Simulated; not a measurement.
# V_N in AlN (P6_3mc), charge +1

Aim: the structure, spin and electronic states of V_N in AlN (P6_3mc) with charge +1. The model is a cell of 72 host atoms with 1 N taken out.

Program: an electronic-structure code. Level of theory: plane-wave PAW DFT, r2SCAN; relaxation and single points of a defect supercell at fixed charge in a uniform background. Results are calculated unless marked as measured.

This is a report of a sequence of runs, with most program output left out.

## 1. The starting structure

The cell holds 71 atoms: 36 Al and 35 N. Its edges and angles: a = 9.320 Å, b = 9.320 Å, c = 9.956 Å, α = 90.0°, β = 90.0°, γ = 120.0°. It derives from AlN (space group P6_3mc). Nearest the centre at fractional (0.556, 0.444, 0.440): Al26 at 1.89 Å, Al57 at 1.89 Å, Al34 at 1.89 Å, Al33 at 1.90 Å, N32 at 3.07 Å, N63 at 3.07 Å, N39 at 3.07 Å, N28 at 3.07 Å. The cell carries charge +1.

Structure file:

```xyz
71
Lattice="9.3196 0.0000 0.0000 -4.6598 8.0710 0.0000 0.0000 0.0000 9.9565" Properties=species:S:1:pos:R:3 pbc="T T T"
Al    1.5533    0.8968    2.4852
Al    0.0000    1.7936    4.9743
N     1.5533    0.8968    4.3848
N     0.0000    1.7936    1.8957
Al    1.5533    0.8968    7.4634
Al    0.0000    1.7936    9.9525
N     1.5533    0.8968    9.3631
N     0.0000    1.7936    6.8739
Al    0.0000    3.5871    2.4852
Al   -1.5533    4.4839    4.9743
N     0.0000    3.5871    4.3848
N    -1.5533    4.4839    1.8957
Al    0.0000    3.5871    7.4634
Al   -1.5533    4.4839    9.9525
N     0.0000    3.5871    9.3631
N    -1.5533    4.4839    6.8739
Al   -1.5533    6.2774    2.4852
Al   -3.1065    7.1742    4.9743
N    -1.5533    6.2774    4.3848
N    -3.1065    7.1742    1.8957
Al   -1.5533    6.2774    7.4634
Al   -3.1065    7.1742    9.9525
N    -1.5533    6.2774    9.3631
N    -3.1065    7.1742    6.8739
Al    4.6598    0.8968    2.4852
Al    3.1065    1.7936    4.9743
N     4.6598    0.8968    4.3848
N     3.1065    1.7936    1.8957
Al    4.6598    0.8968    7.4634
Al    3.1065    1.7936    9.9525
N     4.6598    0.8968    9.3631
N     3.1065    1.7936    6.8739
Al    3.1065    3.5871    2.4852
Al    1.5533    4.4839    4.9743
N     1.5533    4.4839    1.8957
Al    3.1065    3.5871    7.4634
Al    1.5533    4.4839    9.9525
N     3.1065    3.5871    9.3631
N     1.5533    4.4839    6.8739
Al    1.5533    6.2774    2.4852
Al    0.0000    7.1742    4.9743
N     1.5533    6.2774    4.3848
N     0.0000    7.1742    1.8957
Al    1.5533    6.2774    7.4634
Al    0.0000    7.1742    9.9525
N     1.5533    6.2774    9.3631
N     0.0000    7.1742    6.8739
Al    7.7663    0.8968    2.4852
Al    6.2130    1.7936    4.9743
N     7.7663    0.8968    4.3848
N     6.2130    1.7936    1.8957
Al    7.7663    0.8968    7.4634
Al    6.2130    1.7936    9.9525
N     7.7663    0.8968    9.3631
N     6.2130    1.7936    6.8739
Al    6.2130    3.5871    2.4852
Al    4.6598    4.4839    4.9743
N     6.2130    3.5871    4.3848
N     4.6598    4.4839    1.8957
Al    6.2130    3.5871    7.4634
Al    4.6598    4.4839    9.9525
N     6.2130    3.5871    9.3631
N     4.6598    4.4839    6.8739
Al    4.6598    6.2774    2.4852
Al    3.1065    7.1742    4.9743
N     4.6598    6.2774    4.3848
N     3.1065    7.1742    1.8957
Al    4.6598    6.2774    7.4634
Al    3.1065    7.1742    9.9525
N     4.6598    6.2774    9.3631
N     3.1065    7.1742    6.8739
```

The host's dielectric constants go in as inputs: (4.49, 4.49, 4.72) for the electrons alone, (8.15, 8.15, 9.65) with the ions, computed on the host (DFPT, PBEsol, on the r2SCAN cell), and a cell off the functional's own equilibrium shifts the ionic part.

The cell's shortest repeat is 9.3 Å.

## 2. Geometry, r2SCAN

Each atom starts 0.05 Å or so off its site in a random direction: a symmetric start keeps its symmetry, and would miss off-centre moves and Jahn–Teller distortions. Forces are taken at one point at (¼, ¼, ¼). The cell holds 1 electron fewer than the neutral one, with a uniform background that keeps it neutral on the whole.

The input, qp1.relax/input.yaml:

```yaml
crystal:
  lattice:
    - [9.31956554, 9.0e-08, 0.0]
    - [-4.65978284, 8.07098046, 0.0]
    - [0.0, 0.0, 9.95647772]
  atoms:
    - { symbol: Al, position: [0.22222222, 0.11111111, 0.24960167] }
    - { symbol: Al, position: [0.11111111, 0.22222222, 0.49960167] }
    - { symbol: "N", position: [0.22222222, 0.11111111, 0.44039833] }
    - { symbol: "N", position: [0.11111111, 0.22222222, 0.19039833] }
    - { symbol: Al, position: [0.22222222, 0.11111111, 0.74960167] }
    - { symbol: Al, position: [0.11111111, 0.22222222, 0.99960167] }
    - { symbol: "N", position: [0.22222222, 0.11111111, 0.94039833] }
    - { symbol: "N", position: [0.11111111, 0.22222222, 0.69039833] }
    - { symbol: Al, position: [0.22222222, 0.44444444, 0.24960167] }
    - { symbol: Al, position: [0.11111111, 0.55555556, 0.49960167] }
    - { symbol: "N", position: [0.22222222, 0.44444444, 0.44039833] }
    - { symbol: "N", position: [0.11111111, 0.55555556, 0.19039833] }
    - { symbol: Al, position: [0.22222222, 0.44444444, 0.74960167] }
    - { symbol: Al, position: [0.11111111, 0.55555556, 0.99960167] }
    - { symbol: "N", position: [0.22222222, 0.44444444, 0.94039833] }
    - { symbol: "N", position: [0.11111111, 0.55555556, 0.69039833] }
    - { symbol: Al, position: [0.22222222, 0.77777778, 0.24960167] }
    - { symbol: Al, position: [0.11111111, 0.88888889, 0.49960167] }
    - { symbol: "N", position: [0.22222222, 0.77777778, 0.44039833] }
    - { symbol: "N", position: [0.11111111, 0.88888889, 0.19039833] }
    - { symbol: Al, position: [0.22222222, 0.77777778, 0.74960167] }
    - { symbol: Al, position: [0.11111111, 0.88888889, 0.99960167] }
    - { symbol: "N", position: [0.22222222, 0.77777778, 0.94039833] }
    - { symbol: "N", position: [0.11111111, 0.88888889, 0.69039833] }
    - { symbol: Al, position: [0.55555556, 0.11111111, 0.24960167] }
    - { symbol: Al, position: [0.44444444, 0.22222222, 0.49960167] }
    - { symbol: "N", position: [0.55555556, 0.11111111, 0.44039833] }
    - { symbol: "N", position: [0.44444444, 0.22222222, 0.19039833] }
    - { symbol: Al, position: [0.55555556, 0.11111111, 0.74960167] }
    - { symbol: Al, position: [0.44444444, 0.22222222, 0.99960167] }
    - { symbol: "N", position: [0.55555556, 0.11111111, 0.94039833] }
    - { symbol: "N", position: [0.44444444, 0.22222222, 0.69039833] }
    - { symbol: Al, position: [0.55555556, 0.44444444, 0.24960167] }
    - { symbol: Al, position: [0.44444444, 0.55555556, 0.49960167] }
    - { symbol: "N", position: [0.44444444, 0.55555556, 0.19039833] }
    - { symbol: Al, position: [0.55555556, 0.44444444, 0.74960167] }
    - { symbol: Al, position: [0.44444444, 0.55555556, 0.99960167] }
    - { symbol: "N", position: [0.55555556, 0.44444444, 0.94039833] }
    - { symbol: "N", position: [0.44444444, 0.55555556, 0.69039833] }
    - { symbol: Al, position: [0.55555556, 0.77777778, 0.24960167] }
    - { symbol: Al, position: [0.44444444, 0.88888889, 0.49960167] }
    - { symbol: "N", position: [0.55555556, 0.77777778, 0.44039833] }
    - { symbol: "N", position: [0.44444444, 0.88888889, 0.19039833] }
    - { symbol: Al, position: [0.55555556, 0.77777778, 0.74960167] }
    - { symbol: Al, position: [0.44444444, 0.88888889, 0.99960167] }
    - { symbol: "N", position: [0.55555556, 0.77777778, 0.94039833] }
    - { symbol: "N", position: [0.44444444, 0.88888889, 0.69039833] }
    - { symbol: Al, position: [0.88888889, 0.11111111, 0.24960167] }
    - { symbol: Al, position: [0.77777778, 0.22222222, 0.49960167] }
    - { symbol: "N", position: [0.88888889, 0.11111111, 0.44039833] }
    - { symbol: "N", position: [0.77777778, 0.22222222, 0.19039833] }
    - { symbol: Al, position: [0.88888889, 0.11111111, 0.74960167] }
    - { symbol: Al, position: [0.77777778, 0.22222222, 0.99960167] }
    - { symbol: "N", position: [0.88888889, 0.11111111, 0.94039833] }
    - { symbol: "N", position: [0.77777778, 0.22222222, 0.69039833] }
    - { symbol: Al, position: [0.88888889, 0.44444444, 0.24960167] }
    - { symbol: Al, position: [0.77777778, 0.55555556, 0.49960167] }
    - { symbol: "N", position: [0.88888889, 0.44444444, 0.44039833] }
    - { symbol: "N", position: [0.77777778, 0.55555556, 0.19039833] }
    - { symbol: Al, position: [0.88888889, 0.44444444, 0.74960167] }
    - { symbol: Al, position: [0.77777778, 0.55555556, 0.99960167] }
    - { symbol: "N", position: [0.88888889, 0.44444444, 0.94039833] }
    - { symbol: "N", position: [0.77777778, 0.55555556, 0.69039833] }
    - { symbol: Al, position: [0.88888889, 0.77777778, 0.24960167] }
    - { symbol: Al, position: [0.77777778, 0.88888889, 0.49960167] }
    - { symbol: "N", position: [0.88888889, 0.77777778, 0.44039833] }
    - { symbol: "N", position: [0.77777778, 0.88888889, 0.19039833] }
    - { symbol: Al, position: [0.88888889, 0.77777778, 0.74960167] }
    - { symbol: Al, position: [0.77777778, 0.88888889, 0.99960167] }
    - { symbol: "N", position: [0.88888889, 0.77777778, 0.94039833] }
    - { symbol: "N", position: [0.77777778, 0.88888889, 0.69039833] }
  host:
    repeats: [3, 3, 2]
    atoms:
      - { symbol: Al, position: [0.66666667, 0.33333333, 0.49920333] }
      - { symbol: Al, position: [0.33333333, 0.66666667, 0.99920333] }
      - { symbol: "N", position: [0.66666667, 0.33333333, 0.88079667] }
      - { symbol: "N", position: [0.33333333, 0.66666667, 0.38079667] }
total_charge: 1
basis:
  ecutwfc: 500
  xc_grid: 2
hamiltonian:
  xc: r2scan
  pseudopotentials: { kind: paw, paw: { folder: soft_1 } }
kpoints:
  mp_grid: { grid: [1, 1, 1], shift: [0.25, 0.25, 0.25] }
scf:
  occupations: { method: fixed }
  max_iter: 60
output:
  forces: true
  charged_corrections:
    epsilon: [4.49, 4.49, 4.72]
    static_epsilon: [8.15, 8.15, 9.65]
    defect_position: [0.555556, 0.444444, 0.440398]
relax:
  f_tol: 0.02
  max_steps: 80
  random_displacement: { amplitude: 0.05, seed: 6718 }
checkpoint:
  write: "../qp1.relax.run"
  compress: false
  write_wavefunctions: true
  write_every: 100000
```

Command:

```console
$ dft run input.yaml --threads 4 --pin off --max-ram 7536MiB --backend cpu --events-out ev --progress --plain --runs-dir out
```

Run time: 99 s. Hardware: 4 threads of Intel Xeon Platinum 8259CL at 2.50GHz (Skylake/Cascade Lake), shared host; peak memory 1.6 GiB; 5.4 min of CPU time.

Relaxation path:

```tsv
step	energy less that of the first step (eV)	largest force component (eV/Å)
1	0.0000	1.9259
2	-1.6636	1.1322
3	-2.3021	0.0713
4	-2.3052	0.0488
5	-2.3055	0.0124
```

The atoms that moved most (Å, from the sites as typed, ahead of the random displacement, the mean shift of all atoms taken out):

```tsv
atom	dx	dy	dz	length
Al33	-0.001	0.000	-0.084	0.084
Al57	0.041	0.025	0.012	0.050
Al26	-0.001	-0.048	0.011	0.049
Al34	-0.040	0.023	0.014	0.048
N59	0.000	-0.001	0.018	0.018
N28	0.001	0.000	0.017	0.017
N32	0.001	0.009	-0.012	0.015
N63	-0.007	-0.005	-0.012	0.015
```

The largest force component ends at 0.0124 eV/Å, within the tolerance of 0.02 eV/Å. The energy fell by 2.31 eV, counted from the randomly displaced start.

Neighbours of the ideal centre at the end:

```tsv
atom	distance (Å)
Al26	1.932
Al57	1.938
Al34	1.944
Al33	1.980
N28	3.048
N59	3.050
N32	3.052
N63	3.056
N35	3.057
N39	3.061
N27	3.090
Al36	3.093
N58	3.093
N3	3.098
N66	3.104
N11	3.104
```

## 3. Levels and charges at this geometry

Defect states can disperse in a cell of this size, so the energy is taken again at a 2×2×2 shifted mesh, on the relaxed structure. This run also reports how far each state near the gap is spread.

The sampling is now a 2×2×2 shifted mesh.

The input, qp1.point/input.yaml:

```yaml
crystal:
  checkpoint: "../qp1.relax.run"
  host: checkpoint
total_charge: 1
basis:
  ecutwfc: 500
  xc_grid: 2
hamiltonian:
  xc: r2scan
  pseudopotentials: { kind: paw, paw: { folder: soft_1 } }
kpoints:
  mp_grid: { grid: [2, 2, 2], shift: [0.5, 0.5, 0.5] }
scf:
  occupations: { method: fermi_dirac, width: 0.01 }
  max_iter: 60
output:
  forces: true
  eigenvalues: true
  charged_corrections:
    epsilon: [4.49, 4.49, 4.72]
    static_epsilon: [8.15, 8.15, 9.65]
    defect_position: [0.555556, 0.444444, 0.440398]
  eigenstates: { localisation: true }
  populations: true
  band_densities: [{ bands: [v1, v1] }, { bands: [c1, c1] }]
  write_density: true
  write_potential: true
  volumetric_format: npy
checkpoint:
  read: "../qp1.relax.run"
  write: "../qp1.point.run"
  compress: false
  write_wavefunctions: false
  write_every: 100000
```

It took 84 s on 4 threads; peak memory 3.8 GiB; 4.9 min of CPU time.

Under r2SCAN at a 2×2×2 shifted mesh the largest force component on this structure is 0.07 eV/Å.

States next to the filling edge at the first k-point, on the run's own zero (eigenstates.tsv). The participation number counts the atoms that a state is spread over, of 71; bands count from 0.

```tsv
spin	band	energy (eV)	occupation	participation	largest share on	share
both	135	6.237	2.00	37.9	N62	0.06
both	136	6.350	2.00	41.2	N38	0.06
both	137	6.419	2.00	38.2	N23	0.05
both	138	6.480	2.00	37.0	N23	0.05
both	139	6.571	2.00	39.1	N54	0.05
both	140	7.280	2.00	13.3	Al34	0.13
both	141	11.200	0.00	10.3	Al57	0.19
both	142	11.402	0.00	11.6	Al33	0.22
both	143	11.430	0.00	10.2	Al34	0.21
both	144	12.803	0.00	66.3	Al10	0.02
both	145	12.837	0.00	66.9	Al57	0.02
```

Under r2SCAN at the first k-point of a 2×2×2 shifted mesh, the highest filled state is spread over 13 of 71 atoms, and the lowest empty one, 3.92 eV above it, is spread over 10 of 71 atoms.

Valence electrons by atom (Löwdin), nearest atoms first, with the excess over far atoms of the same element, which can also hold differences between inequivalent host sites (the log counts sites from 0):

```tsv
atom	distance from the centre (Å)	electrons	excess
Al26	1.93	2.038	0.181
Al57	1.94	2.038	0.181
Al34	1.94	2.041	0.184
Al33	1.98	2.013	0.156
N28	3.05	6.055	-0.007
N59	3.05	6.055	-0.007
N32	3.05	6.052	-0.009
N63	3.06	6.052	-0.009
```

Smooth density of the highest filled band in the ac plane at fractional y = 0.444, through the centre, with atoms of Al and N within 0.45 Å of it.

Values in Å⁻³, 13 rows by 16 columns, each cell a mean:
```
0.00 0.00 0.00 0.01 0.01 0.00 0.00 0.00 0.00 0.00 0.00 0.00 0.00 0.01 0.01 0.00
0.00 0.00 0.00 0.01 0.00 0.00 0.00 0.00 0.00 0.00 0.00 0.00 0.00 0.00 0.01 0.00
0.00 0.00 0.00 0.00 0.00 0.00 0.00 0.00 0.00 0.00 0.00 0.00 0.00 0.00 0.00 0.00
0.00 0.00 0.00 0.00 0.00 0.00 0.00 0.00 0.00 0.00 0.00 0.00 0.00 0.00 0.00 0.00
0.00 0.00 0.00 0.00 0.00 0.00 0.00 0.00 0.00 0.00 0.00 0.00 0.00 0.00 0.00 0.00
0.00 0.00 0.00 0.00 0.00 0.00 0.00 0.02 0.03 0.03 0.02 0.01 0.00 0.00 0.00 0.00
0.00 0.00 0.01 0.01 0.02 0.00 0.02 0.07 0.10 0.10 0.08 0.03 0.00 0.02 0.01 0.02
0.01 0.00 0.02 0.03 0.03 0.00 0.02 0.07 0.11 0.11 0.08 0.03 0.00 0.03 0.03 0.02
0.00 0.00 0.00 0.00 0.00 0.00 0.01 0.03 0.07 0.07 0.03 0.01 0.00 0.00 0.00 0.00
0.00 0.00 0.00 0.00 0.00 0.00 0.00 0.00 0.01 0.01 0.00 0.00 0.00 0.00 0.00 0.00
0.00 0.00 0.00 0.00 0.00 0.00 0.00 0.00 0.00 0.00 0.00 0.00 0.00 0.00 0.00 0.00
0.00 0.00 0.00 0.00 0.00 0.00 0.00 0.00 0.00 0.00 0.00 0.00 0.00 0.00 0.00 0.00
0.00 0.00 0.00 0.00 0.00 0.00 0.00 0.00 0.00 0.00 0.00 0.00 0.00 0.00 0.00 0.00
```
Columns run along a (9.3 Å), rows up along c (10.0 Å). Atoms in or near the plane, at fractional coordinates: Al at (0.22, 0.25), N at (0.22, 0.44), Al at (0.22, 0.75), N at (0.22, 0.94), Al at (0.56, 0.24), Al at (0.56, 0.75), N at (0.56, 0.94), Al at (0.89, 0.25), N at (0.89, 0.44), Al at (0.89, 0.75), N at (0.89, 0.94).

Smooth density of the lowest empty band in the ac plane at fractional y = 0.444, through the centre, with atoms of Al and N within 0.45 Å of it.

Ten steps, logarithmic in the rise over the least value, from '0' (0.000 Å⁻³) to '9' (0.056 Å⁻³), each cell a mean:
```
00001343100000110000024531
00001343100000110000025420
00001231000000000000013431
00001100110000000001111111
00000001221000000011221011
00000001221110000111221000
00000001222210100121110000
00000000012113442122000000
00000000012356665421000000
11110000246777887764210001
33321001468998889886410012
44443353479998889997534333
55555688469997568997458665
55556798468887458887369765
44444465357888888886436434
33332121357899999876412212
11221001246789999864310011
00000000123566566532100000
00000000012222332222000000
00000111112222222221111100
00000122211112211111222110
00000112221000000012222100
11100001111000000012210011
11101220000000000000002221
```
Columns run along a (9.3 Å), rows up along c (10.0 Å). Atoms in or near the plane, at fractional coordinates: Al at (0.22, 0.25), N at (0.22, 0.44), Al at (0.22, 0.75), N at (0.22, 0.94), Al at (0.56, 0.24), Al at (0.56, 0.75), N at (0.56, 0.94), Al at (0.89, 0.25), N at (0.89, 0.44), Al at (0.89, 0.75), N at (0.89, 0.94).

Electrostatic potential energy in the ac plane at fractional y = 0.444, through the centre, with atoms of Al and N within 0.45 Å of it. With pseudopotentials it is smooth inside the atoms' cores, unlike the true potential.

Values in eV, 13 rows by 16 columns, each cell a mean:
```
  4   4  -4 -31 -19   5   3   3 -26 -28   2   3   5 -16 -31  -7
 10  10   6 -11  -2   9  10   8  -6  -7   8  10  10   0 -11   4
  8   8  -2   2  -2   5   9   1  -1   0   0   9   6  -3   2  -3
  7   8  -3   5  -1   4   9   0   1   3  -1   9   5  -2   6  -3
 10  10   7   2   4   9  10   8   3   2   8  10   9   5   1   6
  6   5   9  10  10   7   5   8  10  10   8   5   6  10  10   9
  1   0   2 -16  -7   3  -1   5  11  11   6  -1   2  -5 -17   1
  8   8   0 -26 -15   8   7   9  11  11   9   7   8 -12 -27  -3
  9   9   4  -3   0   8  10   7   0   0   6  10   9   1  -3   3
  7   8  -4   9   0   3   9  -1   3   4  -2   9   4  -1  10  -4
  9   9   1  -2  -2   7   9   3  -3  -2   2   9   7  -2  -2   0
  9   9   9   8   9   9   9   9   8   7   9   9   9   9   8   9
  2   1   7   4   7   4   0   6   5   5   6   0   3   7   4   8
```
Columns run along a (9.3 Å; values clipped at the 3rd and 97th percentile), rows up along c (10.0 Å). Atoms in or near the plane, at fractional coordinates: Al at (0.22, 0.25), N at (0.22, 0.44), Al at (0.22, 0.75), N at (0.22, 0.94), Al at (0.56, 0.24), Al at (0.56, 0.75), N at (0.56, 0.94), Al at (0.89, 0.25), N at (0.89, 0.44), Al at (0.89, 0.75), N at (0.89, 0.94).

(Continued in part 2 of 2.)

[Logs are printed without paths, hosts, clocks, repeated set-up lines and the standing remarks that a program may print on its own settings, such as how far it seeks lower states.]

[Hosts, paths, dates, database ids (printed as entryN), source tags and the programs' standing remarks are cut or masked in the printed files.]

[A defect's name tells the site on which it was built; relaxed atoms can leave that site.]

[For some hosts the program warned that the k-mesh of the response run may be too coarse for force constants and the static dielectric constant; such warnings are not shown here.]
